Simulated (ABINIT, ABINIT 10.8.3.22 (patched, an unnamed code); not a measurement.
# How the form of the self-energy moves the gap of Li2O (Fm-3m)

How much does the gap of Li2O (Fm-3m) depend on the approximation to the self-energy?

Calculated with ABINIT 10.8.3.22 (patched build); LDA and many-body steps on it, plane waves.

## Step 1: The starting structure

Symmetry: Fm-3m, No. 225, cubic system. Conventional cell: a = 4.610 Å, b = 4.610 Å, c = 4.610 Å, α = 90.00°, β = 90.00°, γ = 90.00°. Nearest to Li lie 4 O at 2.00 Å. Nearest to O lie 8 Li at 2.00 Å. Farther neighbours and most contacts between anions are not listed.

The cell and positions come from the Crystallography Open Database and are kept as given unless a step says otherwise.

## Step 2: Empty states on the mesh, 4×4×4 mesh, 85 bands

This step: ABINIT 10.8.3.22 (patched build); DFT, LDA, plane waves, norm-conserving pseudopotentials.

The sums over transitions need many empty states on a uniform mesh; this step solves for them.

Contents of run.abi:

```
acell 3*1.0 Angstrom
rprim 
  0.000000000000 2.305000000000 2.305000000000
  2.305000000000 0.000000000000 2.305000000000
  2.305000000000 2.305000000000 0.000000000000
ntypat 2
znucl 3 8
natom 3
typat 1 1 2
xred 
  0.250000000000 0.250000000000 0.250000000000
  0.750000000000 0.750000000000 0.750000000000
  0.000000000000 0.000000000000 0.000000000000
pp_dirpath "pseudos"
pseudos "Li.upf, O.upf"
ecut 36
ngkpt 4 4 4
nshiftk 1
shiftk 0 0 0
kptopt 1
chksymbreak 0
iscf -2
irdden 1
istwfk *1
nband 85
nbdbuf 6
tolwfr 1e-09
nstep 60
prtvol 0
indata_prefix "in"
outdata_prefix "out"
tmpdata_prefix "tmp"
```

Launch:

```bash
$ abinit run.abi > log
```

Numbers of over 12 decimals in the logs are rounded to 6 here.

The program printed:

```text
.Version 10.8.3.22 of ABINIT. v10.8.2 released Aug 2026.

 Symmetries : space group Fm -3 m (#225); Bravais cF (face-center cubic)
[... echo of the input left out ...]
== DATASET  1 ==================================================================
-   mpi_nproc: 1, omp_nthreads: -1 (-1 if OMP is not activated)

--- !DatasetInfo
iteration_state: {dtset: 1, }
dimensions: {natom: 3, nkpt: 8, mband: 85, nsppol: 1, nspinor: 1, nspden: 1, mpw: 1724, }
cutoff_energies: {ecut:  36.0, pawecutdg:  -1.0, }
[...]
3.77646    3.77646    3.86416    3.86416    3.86416    4.15636    4.15636    4.15636
   4.18304    4.44255    4.44255    4.52876    4.52876    4.52876    4.53340    4.53340
   4.53340    4.59619    4.59619    4.59620    4.60237
 prteigrs : prtvol=0 or 1, do not print more k-points.

== END DATASET(S) ==============================================================
================================================================================

 -outvars: echo values of variables after computation  --------
            nband          85
             nkpt           8
          spgroup         225
 [... the other variables as echoed above ...]

 Calculation completed.
```

The job ended after 22 s (1 MPI rank of Intel Xeon Platinum 8375C at 2.90GHz (Ice Lake), shared host; peak memory 0.07 GiB).

This step gave:

```
gap                                                           : 4.840 eV
k of the valence top                                          : 0, 0, 0
k of the conduction bottom                                    : 0.5, 0.5, 0
least direct gap                                              : 5.306 eV
k points computed                                             : 8
lowest point of the top converged band, above the valence top : 109.9971 eV
```

On this mesh the gap is 4.840 eV.

The density comes from a self-consistent run that is not shown.

## Step 3: Screening, 4×4×4 mesh, 35 bands, screening to 141.5 eV

The RPA dielectric matrix is built and inverted for each q.

This step: RPA screening on LDA, plane waves, norm-conserving pseudopotentials.

Changes to run.abi since step 2:

```diff
@@ -21,10 +21,11 @@
 chksymbreak 0
-iscf -2
-irdden 1
 istwfk *1
-nband 85
-nbdbuf 6
-tolwfr 1e-09
-nstep 60
-prtvol 0
+occopt 1
+irdwfk 1
+optdriver 3
+nband 35
+ecuteps 5.2
+inclvkb 2
+awtr 1
+symchi 1
 indata_prefix "in"
```

Launch:

```bash
$ abinit run.abi > log
```

The program printed:

```text
.Version 10.8.3.22 of ABINIT. v10.8.2 released Aug 2026.

 Symmetries : space group Fm -3 m (#225); Bravais cF (face-center cubic)
[... echo of the input left out ...]
== DATASET  1 ==================================================================
-   mpi_nproc: 1, omp_nthreads: -1 (-1 if OMP is not activated)

--- !DatasetInfo
iteration_state: {dtset: 1, }
dimensions: {natom: 3, nkpt: 8, mband: 35, nsppol: 1, nspinor: 1, nspden: 1, mpw: 1724, }
cutoff_energies: {ecut:  36.0, pawecutdg:  -1.0, }
electrons: {nelect:   1.20000000E+01, charge:   0.00000000E+00, occopt:   1.00000000E+00, tsmear:   1.00000000E-02, }

 SCREENING: Calculation of the susceptibility and dielectric matrices

 Based on a program developped by R.W. Godby, V. Olevano, G. Onida, and L. Reining.
 Incorporated in ABINIT by V. Olevano, G.-M. Rignanese, and M. Torrent.
.Using double precision arithmetic ; gwpc =  8

[... cell and pseudopotentials left out ...]
--------------------------------------------------------------------------------

 ==== K-mesh for the wavefunctions ====
 Number of points in the irreducible wedge :     8
[... list of points left out ...]
 Together with 48 symmetry operations and time-reversal symmetry
 yields    64 points in the full Brillouin Zone.

 ==== Q-mesh for the screening function ====
 Number of points in the irreducible wedge :     8
[... list of points left out ...]
 Together with 48 symmetry operations and time-reversal symmetry
 yields    64 points in the full Brillouin Zone.

 setmesh: FFT mesh size selected  =    24x   24x   24
          total number of points  =        13824

 vcoul_init : cutoff-mode = AUXILIARY_FUNCTION
 q-points for optical limit:   1
     1)      0.000010    0.000020    0.000030

- screening: taking advantage of time-reversal symmetry
- Maximum band index for partially occupied states nbvw = 6
- Remaining bands to be divided among processors   nbcw = 29
- Number of bands treated by each node ~29

 Number of electrons calculated from density =   12.0000; Expected =   12.0000
 average of density, n =  0.072601
 r_s =    1.4870
 omega_plasma =   25.9912 [eV]

 calculating chi0 at frequencies [eV] :
  1    0.000000E+00    0.000000E+00
  2    0.000000E+00    2.599121E+01

--------------------------------------------------------------------------------
  q-point number  1        q = ( 0.000000, 0.000000, 0.000000) [r.l.u.]
--------------------------------------------------------------------------------
[... chi0 elements left out ...]
 For q-point:  0.000010 0.000020 0.000030
  dielectric constant =   2.8325
  dielectric constant without local fields =   3.0831

  Average fulfillment of the sum rule on Im[epsilon] for q-point    1 :     48.61  [%]
[... wings left out ...]
  q-point number  2        q = ( 0.250000, 0.000000, 0.000000) [r.l.u.]
--------------------------------------------------------------------------------
[... chi0 elements left out ...]
  Average fulfillment of the sum rule on Im[epsilon] for q-point    2 :     68.05  [%]

 [... 6 further q-points ...]
```

The job ended after 6.5 s (1 MPI rank; peak memory 0.13 GiB).

This step gave:

* ε∞ with local fields, on this mesh, along the program's q direction: 2.833
* the same without local fields: 3.083
* plasma frequency: 25.99 eV
* plane waves in the screening matrix: 89

Local fields lower ε∞ by 8 %. On a Γ-centred mesh this coarse the value itself is usually too large, while a short band sum pulls it down.

## Step 4: G0W0, Godby-Needs plasmon pole

The self-energy is evaluated for the states that the input lists, and the levels follow from it, in one-shot runs by the linearised quasiparticle equation.

This step: G0W0 on LDA, plane waves, norm-conserving pseudopotentials.

Changes to run.abi since step 3:

```diff
@@ -24,8 +24,17 @@
 irdwfk 1
-optdriver 3
+optdriver 4
 nband 35
+gwcalctyp 0
+ecutsigx 36
+symsigma 1
+nkptgw 2
+kptgw 
+  0.0000000000 0.0000000000 0.0000000000
+  0.5000000000 0.5000000000 0.0000000000
+bdgw 
+  4 10
+  5 9
 ecuteps 5.2
-inclvkb 2
-awtr 1
-symchi 1
+irdscr 1
+ppmodel 1
 indata_prefix "in"
```

Launch:

```bash
$ abinit run.abi > log
```

The program printed:

```text
.Version 10.8.3.22 of ABINIT. v10.8.2 released Aug 2026.

 Symmetries : space group Fm -3 m (#225); Bravais cF (face-center cubic)
[... echo of the input left out ...]
== DATASET  1 ==================================================================
-   mpi_nproc: 1, omp_nthreads: -1 (-1 if OMP is not activated)

--- !DatasetInfo
iteration_state: {dtset: 1, }
dimensions: {natom: 3, nkpt: 8, mband: 35, nsppol: 1, nspinor: 1, nspden: 1, mpw: 1724, }
cutoff_energies: {ecut:  36.0, pawecutdg:  -1.0, }
electrons: {nelect:   1.20000000E+01, charge:   0.00000000E+00, occopt:   1.00000000E+00, tsmear:   1.00000000E-02, }

 SIGMA: Calculation of the GW corrections

 Based on a program developped by R.W. Godby, V. Olevano, G. Onida, and L. Reining.
 Incorporated in ABINIT by V. Olevano, G.-M. Rignanese, and M. Torrent.
.Using double precision arithmetic ; gwpc =  8

[... cell and pseudopotentials left out ...]
--------------------------------------------------------------------------------

 ==== K-mesh for the wavefunctions ====
 Number of points in the irreducible wedge :     8
[... list of points left out ...]
 Together with 48 symmetry operations and time-reversal symmetry
 yields    64 points in the full Brillouin Zone.

 ==== Q-mesh for screening function ====
 Number of points in the irreducible wedge :     8
[... list of points left out ...]
 Together with 48 symmetry operations and time-reversal symmetry
 yields    64 points in the full Brillouin Zone.

 vcoul_init : cutoff-mode = AUXILIARY_FUNCTION
 q-points for optical limit:   1
     1)      0.000010    0.000020    0.000030
 setmesh: FFT mesh size selected  =    36x   36x   36
          total number of points  =        46656

 Number of electrons calculated from density =   12.0000; Expected =   12.0000
 average of density, n =  0.072601
 r_s =    1.4870
 omega_plasma =   25.9912 [eV]

 === KS Band Gaps ===
  >>>> For spin  1
   Minimum direct gap =   5.3066 [eV], located at k-point      :   0.0000  0.0000  0.0000
   Fundamental gap    =   4.8404 [eV], Top of valence bands at :   0.0000  0.0000  0.0000
                                       Bottom of conduction at :   0.5000  0.5000  0.0000
 SIGMA fundamental parameters:
 PLASMON POLE MODEL  1
 number of plane-waves for SigmaX                 1687
 number of plane-waves for SigmaC and W             89
 number of plane-waves for wavefunctions          1687
 number of bands                                    35
 number of independent spin polarizations            1
 number of spinorial components                      1
 number of k-points in IBZ                           8
 number of q-points in IBZ                           8
 number of symmetry operations                      48
 number of k-points in BZ                           64
 number of q-points in BZ                           64
 number of frequencies for dSigma/dE                 9
 frequency step for dSigma/dE [eV]                0.25
 number of omega for Sigma on real axis              0
 max omega for Sigma on real axis  [eV]           0.00
 zcut for avoiding poles [eV]                     0.10

 EPSILON^-1 parameters (SCR file):
 dimension of the eps^-1 matrix on file             89
 dimension of the eps^-1 matrix used                89
 number of plane-waves for wavefunctions          1687
 number of bands                                    35
 number of q-points in IBZ                           8
 number of frequencies                               2
 number of real frequencies                          1
 number of imag frequencies                          1

 matrix elements of self-energy operator (all in [eV])

 Perturbative Calculation

--- !SelfEnergy_ee
iteration_state: {dtset: 1, }
kpoint     : [   0.000,    0.000,    0.000, ]
spin       : 1
KS_gap     :    5.307
QP_gap     :    7.714
Delta_QP_KS:    2.408
data: !SigmaeeData |
     Band     E0 <VxcDFT>   SigX SigC(E0)      Z dSigC/dE  Sig(E)    E-E0       E
        4   0.575 -19.074 -24.686   4.251   0.790  -0.265 -20.149  -1.076  -0.500
        5   0.575 -19.074 -24.686   4.251   0.790  -0.265 -20.149  -1.076  -0.500
        6   0.575 -19.074 -24.686   4.251   0.790  -0.265 -20.149  -1.076  -0.500
        7   5.882 -10.964  -6.079  -3.312   0.847  -0.180  -9.632   1.332   7.214
        8  12.234  -9.780  -3.533  -3.784   0.858  -0.166  -7.667   2.113  14.347
        9  12.234  -9.780  -3.533  -3.784   0.858  -0.166  -7.667   2.113  14.347
[...]
--- !SelfEnergy_ee
iteration_state: {dtset: 1, }
kpoint     : [   0.500,    0.500,    0.000, ]
spin       : 1
KS_gap     :    6.272
QP_gap     :    8.888
Delta_QP_KS:    2.615
data: !SigmaeeData |
     Band     E0 <VxcDFT>   SigX SigC(E0)      Z dSigC/dE  Sig(E)    E-E0       E
[...]
7   5.416  -8.711  -3.876  -3.274   0.859  -0.164  -7.369   1.342   6.758
        8  13.891 -12.976  -5.959  -4.215   0.813  -0.230 -10.698   2.278  16.169
        9  13.891 -12.976  -5.959  -4.215   0.813  -0.230 -10.698   2.278  16.169

== END DATASET(S) ==============================================================
================================================================================

 -outvars: echo values of variables after computation  --------
           etotal      0.0000000000E+00
            nband          35
             nkpt           8
          spgroup         225
 [... the other variables as echoed above ...]

 Calculation completed.
```

Elapsed: 3.8 s, on 1 MPI rank; peak memory 0.14 GiB.

This step gave:

```yaml
g0w0_gap_on_the_points_computed: 7.258 eV
starting_gap_on_the_mesh: 4.840 eV
k_of_the_valence_top: 0, 0, 0
k_of_the_conduction_bottom: 0.5, 0.5, 0
z_at_the_valence_top: 0.79
z_at_the_conduction_bottom: 0.859
least_direct_g0w0_gap_on_the_computed_points: 7.714 eV
```

The gap on the mesh goes from 4.84 eV to 7.26 eV, a correction of +2.42 eV.

## Step 5: G0W0, Hybertsen-Louie plasmon pole

Changes to run.abi since step 4:

```diff
@@ -38,3 +38,3 @@
 irdscr 1
-ppmodel 1
+ppmodel 2
 indata_prefix "in"
```

Launch:

```bash
$ abinit run.abi > log
```

The program printed:

```text
.Version 10.8.3.22 of ABINIT. v10.8.2 released Aug 2026.

 Symmetries : space group Fm -3 m (#225); Bravais cF (face-center cubic)
[... echo of the input left out ...]
== DATASET  1 ==================================================================
-   mpi_nproc: 1, omp_nthreads: -1 (-1 if OMP is not activated)

--- !DatasetInfo
iteration_state: {dtset: 1, }
dimensions: {natom: 3, nkpt: 8, mband: 35, nsppol: 1, nspinor: 1, nspden: 1, mpw: 1724, }
cutoff_energies: {ecut:  36.0, pawecutdg:  -1.0, }
electrons: {nelect:   1.20000000E+01, charge:   0.00000000E+00, occopt:   1.00000000E+00, tsmear:   1.00000000E-02, }

 SIGMA: Calculation of the GW corrections

 Based on a program developped by R.W. Godby, V. Olevano, G. Onida, and L. Reining.
 Incorporated in ABINIT by V. Olevano, G.-M. Rignanese, and M. Torrent.
.Using double precision arithmetic ; gwpc =  8

[... cell and pseudopotentials left out ...]
--------------------------------------------------------------------------------

 ==== K-mesh for the wavefunctions ====
 Number of points in the irreducible wedge :     8
[... list of points left out ...]
 Together with 48 symmetry operations and time-reversal symmetry
 yields    64 points in the full Brillouin Zone.

 ==== Q-mesh for screening function ====
 Number of points in the irreducible wedge :     8
[... list of points left out ...]
 Together with 48 symmetry operations and time-reversal symmetry
 yields    64 points in the full Brillouin Zone.

 vcoul_init : cutoff-mode = AUXILIARY_FUNCTION
 q-points for optical limit:   1
     1)      0.000010    0.000020    0.000030
 setmesh: FFT mesh size selected  =    36x   36x   36
          total number of points  =        46656

 Number of electrons calculated from density =   12.0000; Expected =   12.0000
[...]
number of omega for Sigma on real axis              0
 max omega for Sigma on real axis  [eV]           0.00
 zcut for avoiding poles [eV]                     0.10

 EPSILON^-1 parameters (SCR file):
 dimension of the eps^-1 matrix on file             89
 dimension of the eps^-1 matrix used                89
 number of plane-waves for wavefunctions          1687
 number of bands                                    35
 number of q-points in IBZ                           8
 number of frequencies                               2
 number of real frequencies                          1
 number of imag frequencies                          1

 matrix elements of self-energy operator (all in [eV])

 Perturbative Calculation

--- !SelfEnergy_ee
iteration_state: {dtset: 1, }
kpoint     : [   0.000,    0.000,    0.000, ]
spin       : 1
KS_gap     :    5.307
QP_gap     :    8.010
Delta_QP_KS:    2.703
data: !SigmaeeData |
     Band     E0 <VxcDFT>   SigX SigC(E0)      Z dSigC/dE  Sig(E)    E-E0       E
        4   0.575 -19.074 -24.686   3.851   0.850  -0.177 -20.570  -1.497  -0.921
        5   0.575 -19.074 -24.686   3.851   0.850  -0.177 -20.570  -1.497  -0.921
        6   0.575 -19.074 -24.686   3.851   0.850  -0.177 -20.570  -1.497  -0.921
[...]
--- !SelfEnergy_ee
iteration_state: {dtset: 1, }
kpoint     : [   0.500,    0.500,    0.000, ]
spin       : 1
KS_gap     :    6.272
QP_gap     :    9.207
Delta_QP_KS:    2.935
data: !SigmaeeData |
     Band     E0 <VxcDFT>   SigX SigC(E0)      Z dSigC/dE  Sig(E)    E-E0       E
[...]
8  13.891 -12.976  -5.959  -4.205   0.884  -0.131 -10.489   2.486  16.378
        9  13.891 -12.976  -5.959  -4.205   0.884  -0.131 -10.489   2.486  16.378

== END DATASET(S) ==============================================================
================================================================================

 -outvars: echo values of variables after computation  --------
           etotal      0.0000000000E+00
            nband          35
             nkpt           8
          spgroup         225
 [... the other variables as echoed above ...]

 Calculation completed.
```

Wall time 3.8 s (1 MPI rank); peak memory 0.14 GiB.

Numbers from this step:

- G0W0 gap on the points computed: 7.523 eV
- starting gap on the mesh: 4.840 eV
- k of the valence top: 0, 0, 0
- k of the conduction bottom: 0.5, 0.5, 0
- Z at the valence top: 0.85
- Z at the conduction bottom: 0.897
- least direct G0W0 gap on the computed points: 8.009 eV

Against G0W0 in ABINIT (4×4×4 mesh, 35 bands, screening to 141.5 eV, Godby-Needs plasmon pole), the gap moves by +0.265 eV.

## Step 6: G0W0, von der Linden-Horsch plasmon pole

Changes to run.abi since step 5:

```diff
@@ -38,3 +38,3 @@
 irdscr 1
-ppmodel 2
+ppmodel 3
 indata_prefix "in"
```

Launch:

```bash
$ abinit run.abi > log
```

The program printed:

```text
.Version 10.8.3.22 of ABINIT. v10.8.2 released Aug 2026.

 Symmetries : space group Fm -3 m (#225); Bravais cF (face-center cubic)
[... echo of the input left out ...]
== DATASET  1 ==================================================================
-   mpi_nproc: 1, omp_nthreads: -1 (-1 if OMP is not activated)

--- !DatasetInfo
iteration_state: {dtset: 1, }
dimensions: {natom: 3, nkpt: 8, mband: 35, nsppol: 1, nspinor: 1, nspden: 1, mpw: 1724, }
cutoff_energies: {ecut:  36.0, pawecutdg:  -1.0, }
[...]
Band     E0 <VxcDFT>   SigX SigC(E0)      Z dSigC/dE  Sig(E)    E-E0       E
[...]
8  13.891 -12.976  -5.959  -4.221   0.887  -0.128 -10.497   2.479  16.370
        9  13.891 -12.976  -5.959  -4.221   0.887  -0.128 -10.497   2.479  16.370

== END DATASET(S) ==============================================================
================================================================================

 -outvars: echo values of variables after computation  --------
           etotal      0.0000000000E+00
            nband          35
             nkpt           8
          spgroup         225
 [... the other variables as echoed above ...]

 Calculation completed.
```

The job ended after 3 s (1 MPI rank; peak memory 0.14 GiB).

This step gave:

```
G0W0 gap on the points computed              : 7.285 eV
starting gap on the mesh                     : 4.840 eV
k of the valence top                         : 0, 0, 0
k of the conduction bottom                   : 0.5, 0.5, 0
least direct G0W0 gap on the computed points : 7.839 eV
```

Against G0W0 in ABINIT (4×4×4 mesh, 35 bands, screening to 141.5 eV, Godby-Needs plasmon pole), the gap moves by +0.027 eV.

(Part 1 of 2 ends here.)

[Paths, hosts, dates, memory and timing lines, banners, echoed tables and standing remarks are left out of the program output.]

[Logs are printed without paths, hosts, clocks, repeated set-up lines and the standing remarks that a program may print on its own settings, such as how far it seeks lower states.]

[Runs of the session that timed out or met a known fault of the program may be left out.]

[Hosts, paths, dates, database ids (printed as entryN), source tags and the programs' standing remarks are cut or masked in the printed files.]

[G0W0 gaps are taken among the corrected bands and points alone; a level outside them can change the order at an edge.]

[Where the unnamed code stands beside ABINIT at settings called matched, ABINIT's density can come from a denser mesh and the files from another edition; pairs whose starting gaps differed by over 0.03 eV were left out, so agreement reads better than it is.]
